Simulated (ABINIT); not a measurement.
# TlBr (Pm-3m): G0W0 in ABINIT against the bands in the self-energy

Wanted: the cheapest bands in the self-energy that holds the gap of TlBr (Pm-3m).

Method: PBE and many-body steps on it, plane waves, in ABINIT 10.8.3.

### 1. The starting structure

Symmetry: Pm-3m, No. 221, cubic system. Conventional cell: a = 3.980 Å, b = 3.980 Å, c = 3.980 Å, α = 90.00°, β = 90.00°, γ = 90.00°. Nearest to Tl lie 8 Br at 3.45 Å. Br has 8 Tl at 3.45 Å nearest. Farther neighbours and most contacts between anions are not listed.

The cell and positions come from the Crystallography Open Database and are kept as given unless a step says otherwise. Spin-orbit coupling is left out unless a step names it.

### 2. Screening, 4×4×4 mesh, 575 bands, screening to 326.5 eV

This step: ABINIT 10.8.3; RPA screening on PBE, plane waves, norm-conserving pseudopotentials.

The RPA dielectric matrix is built and inverted for each q.

run.abi

```
acell 3*1.0 Angstrom
rprim 
  3.980000000000 0.000000000000 0.000000000000
  0.000000000000 3.980000000000 0.000000000000
  0.000000000000 0.000000000000 3.980000000000
ntypat 2
znucl 81 35
natom 2
typat 1 2
xred 
  0.000000000000 0.000000000000 0.000000000000
  0.500000000000 0.500000000000 0.500000000000
pp_dirpath "pseudos"
pseudos "Tl.upf, Br.upf"
ecut 27
ngkpt 4 4 4
nshiftk 1
shiftk 0 0 0
kptopt 1
chksymbreak 0
istwfk *1
occopt 1
irdwfk 1
optdriver 3
nband 575
ecuteps 12
inclvkb 2
awtr 1
symchi 1
indata_prefix "in"
outdata_prefix "out"
tmpdata_prefix "tmp"
```

On the command line:

```sh
$ OMP_NUM_THREADS=1 mpirun -n 4 abinit run.abi > log
```

The log of the run:

```text
.Version 10.8.3 of ABINIT. v10.8.2 released Aug 2026.

 Symmetries : space group Pm -3 m (#221); Bravais cP (primitive cubic)
[... echo of the input left out ...]
== DATASET  1 ==================================================================
-   mpi_nproc: 4, omp_nthreads: 1 (-1 if OMP is not activated)

--- !DatasetInfo
iteration_state: {dtset: 1, }
dimensions: {natom: 2, nkpt: 10, mband: 575, nsppol: 1, nspinor: 1, nspden: 1, mpw: 2897, }
cutoff_energies: {ecut:  27.0, pawecutdg:  -1.0, }
electrons: {nelect:   2.00000000E+01, charge:   0.00000000E+00, occopt:   1.00000000E+00, tsmear:   1.00000000E-02, }

 SCREENING: Calculation of the susceptibility and dielectric matrices

 Based on a program developped by R.W. Godby, V. Olevano, G. Onida, and L. Reining.
 Incorporated in ABINIT by V. Olevano, G.-M. Rignanese, and M. Torrent.
.Using double precision arithmetic ; gwpc =  8

[... cell and pseudopotentials left out ...]
--------------------------------------------------------------------------------

 ==== K-mesh for the wavefunctions ====
 Number of points in the irreducible wedge :    10
[... list of points left out ...]
 Together with 48 symmetry operations and time-reversal symmetry
 yields    64 points in the full Brillouin Zone.

 ==== Q-mesh for the screening function ====
 Number of points in the irreducible wedge :    10
[... list of points left out ...]
 Together with 48 symmetry operations and time-reversal symmetry
 yields    64 points in the full Brillouin Zone.

 setmesh: FFT mesh size selected  =    30x   30x   30
          total number of points  =        27000

 vcoul_init : cutoff-mode = AUXILIARY_FUNCTION
 q-points for optical limit:   1
     1)      0.000010    0.000020    0.000030

- screening: taking advantage of time-reversal symmetry
- Maximum band index for partially occupied states nbvw = 10
- Remaining bands to be divided among processors   nbcw = 565
- Number of bands treated by each node ~141

 Number of electrons calculated from density =   20.0000; Expected =   20.0000
 average of density, n =  0.047009
 r_s =    1.7189
 omega_plasma =   20.9145 [eV]

 calculating chi0 at frequencies [eV] :
  1    0.000000E+00    0.000000E+00
  2    0.000000E+00    2.091451E+01

--------------------------------------------------------------------------------
  q-point number  1        q = ( 0.000000, 0.000000, 0.000000) [r.l.u.]
--------------------------------------------------------------------------------
[... chi0 elements left out ...]
 For q-point:  0.000010 0.000020 0.000030
  dielectric constant =   6.5308
  dielectric constant without local fields =   7.7115

  Average fulfillment of the sum rule on Im[epsilon] for q-point    1 :    146.27  [%]
[... wings left out ...]
  q-point number  2        q = ( 0.250000, 0.000000, 0.000000) [r.l.u.]
--------------------------------------------------------------------------------
[... chi0 elements left out ...]
  Average fulfillment of the sum rule on Im[epsilon] for q-point    2 :    167.19  [%]

 [... 8 further q-points ...]
```

It took 6.9 min on 4 MPI ranks of AMD EPYC 7R13 (Zen 3), shared host; peak memory 3.5 GiB.

Numbers from this step:

| Property | Result |
| --- | --- |
| ε∞ with local fields, on this mesh, along the program's q direction | 6.531 |
| the same without local fields | 7.712 |
| plasma frequency | 20.91 eV |
| plane waves in the screening matrix | 847 |

Local fields lower ε∞ by 15 %. On a Γ-centred mesh this coarse the value itself is usually too large, while a short band sum pulls it down.

### 3. 18 bands

This step: G0W0 on PBE, plane waves, norm-conserving pseudopotentials.

Changes to run.abi since step 2:

```diff
@@ -23,8 +23,17 @@
 irdwfk 1
-optdriver 3
-nband 575
+optdriver 4
+nband 18
+gwcalctyp 0
+ecutsigx 27
+symsigma 1
+nkptgw 2
+kptgw 
+  0.5000000000 0.0000000000 0.0000000000
+  0.0000000000 0.0000000000 0.0000000000
+bdgw 
+  8 13
+  8 12
 ecuteps 12
-inclvkb 2
-awtr 1
-symchi 1
+irdscr 1
+ppmodel 1
 indata_prefix "in"
```

The log of the run:

```text
.Version 10.8.3 of ABINIT. v10.8.2 released Aug 2026.

 Symmetries : space group Pm -3 m (#221); Bravais cP (primitive cubic)
[... echo of the input left out ...]
== DATASET  1 ==================================================================
-   mpi_nproc: 4, omp_nthreads: 1 (-1 if OMP is not activated)

--- !DatasetInfo
iteration_state: {dtset: 1, }
dimensions: {natom: 2, nkpt: 10, mband: 18, nsppol: 1, nspinor: 1, nspden: 1, mpw: 2897, }
cutoff_energies: {ecut:  27.0, pawecutdg:  -1.0, }
electrons: {nelect:   2.00000000E+01, charge:   0.00000000E+00, occopt:   1.00000000E+00, tsmear:   1.00000000E-02, }

 SIGMA: Calculation of the GW corrections

 Based on a program developped by R.W. Godby, V. Olevano, G. Onida, and L. Reining.
 Incorporated in ABINIT by V. Olevano, G.-M. Rignanese, and M. Torrent.
.Using double precision arithmetic ; gwpc =  8

[... cell and pseudopotentials left out ...]
--------------------------------------------------------------------------------

 ==== K-mesh for the wavefunctions ====
 Number of points in the irreducible wedge :    10
[... list of points left out ...]
 Together with 48 symmetry operations and time-reversal symmetry
 yields    64 points in the full Brillouin Zone.

 ==== Q-mesh for screening function ====
 Number of points in the irreducible wedge :    10
[... list of points left out ...]
 Together with 48 symmetry operations and time-reversal symmetry
 yields    64 points in the full Brillouin Zone.

 vcoul_init : cutoff-mode = AUXILIARY_FUNCTION
 q-points for optical limit:   1
     1)      0.000010    0.000020    0.000030
 setmesh: FFT mesh size selected  =    36x   36x   36
          total number of points  =        46656

 Number of electrons calculated from density =   20.0000; Expected =   20.0000
 average of density, n =  0.047009
 r_s =    1.7189
 omega_plasma =   20.9145 [eV]

 === KS Band Gaps ===
  >>>> For spin  1
   Minimum direct gap =   1.8632 [eV], located at k-point      :   0.5000  0.0000  0.0000
   Fundamental gap    =   1.8632 [eV], Top of valence bands at :   0.5000  0.0000  0.0000
                                       Bottom of conduction at :   0.5000  0.0000  0.0000
 SIGMA fundamental parameters:
 PLASMON POLE MODEL  1
 number of plane-waves for SigmaX                 2897
 number of plane-waves for SigmaC and W            847
 number of plane-waves for wavefunctions          2897
 number of bands                                    18
 number of independent spin polarizations            1
 number of spinorial components                      1
 number of k-points in IBZ                          10
 number of q-points in IBZ                          10
 number of symmetry operations                      48
 number of k-points in BZ                           64
 number of q-points in BZ                           64
 number of frequencies for dSigma/dE                 9
 frequency step for dSigma/dE [eV]                0.25
 number of omega for Sigma on real axis              0
 max omega for Sigma on real axis  [eV]           0.00
 zcut for avoiding poles [eV]                     0.10

 EPSILON^-1 parameters (SCR file):
 dimension of the eps^-1 matrix on file            847
 dimension of the eps^-1 matrix used               847
 number of plane-waves for wavefunctions          2897
 number of bands                                   575
 number of q-points in IBZ                          10
 number of frequencies                               2
 number of real frequencies                          1
 number of imag frequencies                          1

 matrix elements of self-energy operator (all in [eV])

 Perturbative Calculation

--- !SelfEnergy_ee
iteration_state: {dtset: 1, }
kpoint     : [   0.500,    0.000,    0.000, ]
spin       : 1
KS_gap     :    1.863
QP_gap     :    2.260
Delta_QP_KS:    0.396
data: !SigmaeeData |
     Band     E0 <VxcDFT>   SigX SigC(E0)      Z dSigC/dE  Sig(E)    E-E0       E
        8   1.391 -13.039 -16.517   3.985   0.800  -0.251 -12.633   0.406   1.797
        9   1.391 -13.039 -16.517   3.985   0.800  -0.251 -12.633   0.406   1.797
       10   2.190 -13.337 -15.807   2.988   0.813  -0.230 -12.916   0.421   2.611
       11   4.053  -8.631  -5.809  -1.844   0.836  -0.196  -7.813   0.818   4.871
       12   7.964  -9.444  -5.852  -1.971   0.834  -0.199  -8.092   1.352   9.316
       13   7.964  -9.444  -5.852  -1.971   0.834  -0.199  -8.092   1.352   9.316

--- !SelfEnergy_ee
iteration_state: {dtset: 1, }
kpoint     : [   0.000,    0.000,    0.000, ]
spin       : 1
KS_gap     :    8.318
QP_gap     :    9.593
Delta_QP_KS:    1.275
data: !SigmaeeData |
     Band     E0 <VxcDFT>   SigX SigC(E0)      Z dSigC/dE  Sig(E)    E-E0       E
        8   0.893 -12.379 -16.109   3.973   0.796  -0.256 -12.186   0.194   1.086
        9   0.893 -12.379 -16.109   3.973   0.796  -0.256 -12.186   0.194   1.086
       10   0.893 -12.379 -16.109   3.973   0.796  -0.256 -12.186   0.194   1.086
       11   9.211  -8.096  -3.650  -2.700   0.842  -0.188  -6.627   1.469  10.680
       12   9.211  -8.096  -3.650  -2.700   0.842  -0.188  -6.627   1.469  10.680

== END DATASET(S) ==============================================================
================================================================================

 -outvars: echo values of variables after computation  --------
           etotal      0.0000000000E+00
            nband          18
             nkpt          10
          spgroup         221
 [... the other variables as echoed above ...]

 Calculation completed.
```

Run time: 26 s. Hardware: 4 MPI ranks; peak memory 2.3 GiB.

Numbers from this step:

```
G0W0 gap on the points computed              : 2.260 eV
starting gap on the mesh                     : 1.863 eV
k of the valence top                         : 0.5, 0, 0
k of the conduction bottom                   : 0.5, 0, 0
Z at the valence top                         : 0.813
Z at the conduction bottom                   : 0.836
least direct G0W0 gap on the computed points : 2.260 eV
```

### 4. 27 bands

Changes to run.abi since step 3:

```diff
@@ -24,3 +24,3 @@
 optdriver 4
-nband 18
+nband 27
 gwcalctyp 0
```

The log of the run:

```text
.Version 10.8.3 of ABINIT. v10.8.2 released Aug 2026.

 Symmetries : space group Pm -3 m (#221); Bravais cP (primitive cubic)
[... echo of the input left out ...]
== DATASET  1 ==================================================================
-   mpi_nproc: 4, omp_nthreads: 1 (-1 if OMP is not activated)

--- !DatasetInfo
iteration_state: {dtset: 1, }
dimensions: {natom: 2, nkpt: 10, mband: 27, nsppol: 1, nspinor: 1, nspden: 1, mpw: 2897, }
cutoff_energies: {ecut:  27.0, pawecutdg:  -1.0, }
electrons: {nelect:   2.00000000E+01, charge:   0.00000000E+00, occopt:   1.00000000E+00, tsmear:   1.00000000E-02, }

 SIGMA: Calculation of the GW corrections

 Based on a program developped by R.W. Godby, V. Olevano, G. Onida, and L. Reining.
 Incorporated in ABINIT by V. Olevano, G.-M. Rignanese, and M. Torrent.
.Using double precision arithmetic ; gwpc =  8

[... cell and pseudopotentials left out ...]
--------------------------------------------------------------------------------

 ==== K-mesh for the wavefunctions ====
 Number of points in the irreducible wedge :    10
[... list of points left out ...]
 Together with 48 symmetry operations and time-reversal symmetry
 yields    64 points in the full Brillouin Zone.

 ==== Q-mesh for screening function ====
 Number of points in the irreducible wedge :    10
[... list of points left out ...]
 Together with 48 symmetry operations and time-reversal symmetry
 yields    64 points in the full Brillouin Zone.

 vcoul_init : cutoff-mode = AUXILIARY_FUNCTION
 q-points for optical limit:   1
     1)      0.000010    0.000020    0.000030
 setmesh: FFT mesh size selected  =    36x   36x   36
          total number of points  =        46656

 Number of electrons calculated from density =   20.0000; Expected =   20.0000
[...]
number of omega for Sigma on real axis              0
 max omega for Sigma on real axis  [eV]           0.00
 zcut for avoiding poles [eV]                     0.10

 EPSILON^-1 parameters (SCR file):
 dimension of the eps^-1 matrix on file            847
 dimension of the eps^-1 matrix used               847
 number of plane-waves for wavefunctions          2897
 number of bands                                   575
 number of q-points in IBZ                          10
 number of frequencies                               2
 number of real frequencies                          1
 number of imag frequencies                          1

 matrix elements of self-energy operator (all in [eV])

 Perturbative Calculation

--- !SelfEnergy_ee
iteration_state: {dtset: 1, }
kpoint     : [   0.500,    0.000,    0.000, ]
spin       : 1
KS_gap     :    1.863
QP_gap     :    2.405
Delta_QP_KS:    0.542
data: !SigmaeeData |
     Band     E0 <VxcDFT>   SigX SigC(E0)      Z dSigC/dE  Sig(E)    E-E0       E
        8   1.391 -13.039 -16.517   3.390   0.792  -0.263 -13.109  -0.069   1.322
        9   1.391 -13.039 -16.517   3.390   0.792  -0.263 -13.109  -0.069   1.322
       10   2.190 -13.337 -15.807   2.379   0.804  -0.243 -13.410  -0.073   2.118
[...]
--- !SelfEnergy_ee
iteration_state: {dtset: 1, }
kpoint     : [   0.000,    0.000,    0.000, ]
spin       : 1
KS_gap     :    8.318
QP_gap     :    9.523
Delta_QP_KS:    1.205
data: !SigmaeeData |
     Band     E0 <VxcDFT>   SigX SigC(E0)      Z dSigC/dE  Sig(E)    E-E0       E
[...]
11   9.211  -8.096  -3.650  -3.294   0.828  -0.208  -7.142   0.953  10.164
       12   9.211  -8.096  -3.650  -3.294   0.828  -0.208  -7.142   0.953  10.164

== END DATASET(S) ==============================================================
================================================================================

 -outvars: echo values of variables after computation  --------
           etotal      0.0000000000E+00
            nband          27
             nkpt          10
          spgroup         221
 [... the other variables as echoed above ...]

 Calculation completed.
```

Run time: 35 s. Hardware: 4 MPI ranks; peak memory 2.4 GiB.

This step gave:

```
G0W0 gap on the points computed              : 2.404 eV
starting gap on the mesh                     : 1.863 eV
k of the valence top                         : 0.5, 0, 0
k of the conduction bottom                   : 0.5, 0, 0
Z at the valence top                         : 0.804
Z at the conduction bottom                   : 0.828
least direct G0W0 gap on the computed points : 2.404 eV
```

### 5. 60 bands

Changes to run.abi since step 4:

```diff
@@ -24,3 +24,3 @@
 optdriver 4
-nband 27
+nband 60
 gwcalctyp 0
```

The log of the run:

```text
.Version 10.8.3 of ABINIT. v10.8.2 released Aug 2026.

 Symmetries : space group Pm -3 m (#221); Bravais cP (primitive cubic)
[... echo of the input left out ...]
== DATASET  1 ==================================================================
-   mpi_nproc: 4, omp_nthreads: 1 (-1 if OMP is not activated)

--- !DatasetInfo
iteration_state: {dtset: 1, }
dimensions: {natom: 2, nkpt: 10, mband: 60, nsppol: 1, nspinor: 1, nspden: 1, mpw: 2897, }
cutoff_energies: {ecut:  27.0, pawecutdg:  -1.0, }
electrons: {nelect:   2.00000000E+01, charge:   0.00000000E+00, occopt:   1.00000000E+00, tsmear:   1.00000000E-02, }

 SIGMA: Calculation of the GW corrections

 Based on a program developped by R.W. Godby, V. Olevano, G. Onida, and L. Reining.
 Incorporated in ABINIT by V. Olevano, G.-M. Rignanese, and M. Torrent.
.Using double precision arithmetic ; gwpc =  8

[... cell and pseudopotentials left out ...]
--------------------------------------------------------------------------------

 ==== K-mesh for the wavefunctions ====
 Number of points in the irreducible wedge :    10
[... list of points left out ...]
 Together with 48 symmetry operations and time-reversal symmetry
 yields    64 points in the full Brillouin Zone.

 ==== Q-mesh for screening function ====
 Number of points in the irreducible wedge :    10
[... list of points left out ...]
 Together with 48 symmetry operations and time-reversal symmetry
 yields    64 points in the full Brillouin Zone.

 vcoul_init : cutoff-mode = AUXILIARY_FUNCTION
 q-points for optical limit:   1
     1)      0.000010    0.000020    0.000030
 setmesh: FFT mesh size selected  =    36x   36x   36
          total number of points  =        46656

 Number of electrons calculated from density =   20.0000; Expected =   20.0000
[...]
number of omega for Sigma on real axis              0
 max omega for Sigma on real axis  [eV]           0.00
 zcut for avoiding poles [eV]                     0.10

 EPSILON^-1 parameters (SCR file):
 dimension of the eps^-1 matrix on file            847
 dimension of the eps^-1 matrix used               847
 number of plane-waves for wavefunctions          2897
 number of bands                                   575
 number of q-points in IBZ                          10
 number of frequencies                               2
 number of real frequencies                          1
 number of imag frequencies                          1

 matrix elements of self-energy operator (all in [eV])

 Perturbative Calculation

--- !SelfEnergy_ee
iteration_state: {dtset: 1, }
kpoint     : [   0.500,    0.000,    0.000, ]
spin       : 1
KS_gap     :    1.863
QP_gap     :    2.674
Delta_QP_KS:    0.811
data: !SigmaeeData |
     Band     E0 <VxcDFT>   SigX SigC(E0)      Z dSigC/dE  Sig(E)    E-E0       E
        8   1.391 -13.039 -16.517   2.688   0.785  -0.274 -13.659  -0.620   0.772
        9   1.391 -13.039 -16.517   2.688   0.785  -0.274 -13.659  -0.620   0.772
       10   2.190 -13.337 -15.807   1.617   0.797  -0.255 -14.017  -0.679   1.511
[...]
--- !SelfEnergy_ee
iteration_state: {dtset: 1, }
kpoint     : [   0.000,    0.000,    0.000, ]
spin       : 1
KS_gap     :    8.318
QP_gap     :    9.606
Delta_QP_KS:    1.287
data: !SigmaeeData |
     Band     E0 <VxcDFT>   SigX SigC(E0)      Z dSigC/dE  Sig(E)    E-E0       E
[...]
11   9.211  -8.096  -3.650  -3.801   0.820  -0.219  -7.567   0.529   9.740
       12   9.211  -8.096  -3.650  -3.801   0.820  -0.219  -7.567   0.529   9.740

== END DATASET(S) ==============================================================
================================================================================

 -outvars: echo values of variables after computation  --------
           etotal      0.0000000000E+00
            nband          60
             nkpt          10
          spgroup         221
 [... the other variables as echoed above ...]

 Calculation completed.
```

The job ended after 69 s (4 MPI ranks; peak memory 2.5 GiB).

Numbers from this step:

```yaml
g0w0_gap_on_the_points_computed: 2.674 eV
starting_gap_on_the_mesh: 1.863 eV
k_of_the_valence_top: 0.5, 0, 0
k_of_the_conduction_bottom: 0.5, 0, 0
z_at_the_valence_top: 0.797
z_at_the_conduction_bottom: 0.823
least_direct_g0w0_gap_on_the_computed_points: 2.674 eV
```

[end of part 1 of 2]

[Paths, hosts, dates, memory and timing lines, banners, echoed tables and standing remarks are left out of the program output.]

[Logs are printed without paths, hosts, clocks, repeated set-up lines and the standing remarks that a program may print on its own settings, such as how far it seeks lower states.]

[Runs of the session that timed out or met a known fault of the program may be left out.]

[Hosts, paths, dates, database ids (printed as entryN), source tags and the programs' standing remarks are cut or masked in the printed files.]

[G0W0 gaps are taken among the corrected bands and points alone; a level outside them can change the order at an edge.]

[Where the unnamed code stands beside ABINIT at settings called matched, ABINIT's density can come from a denser mesh and the files from another edition; pairs whose starting gaps differed by over 0.03 eV were left out, so agreement reads better than it is.]
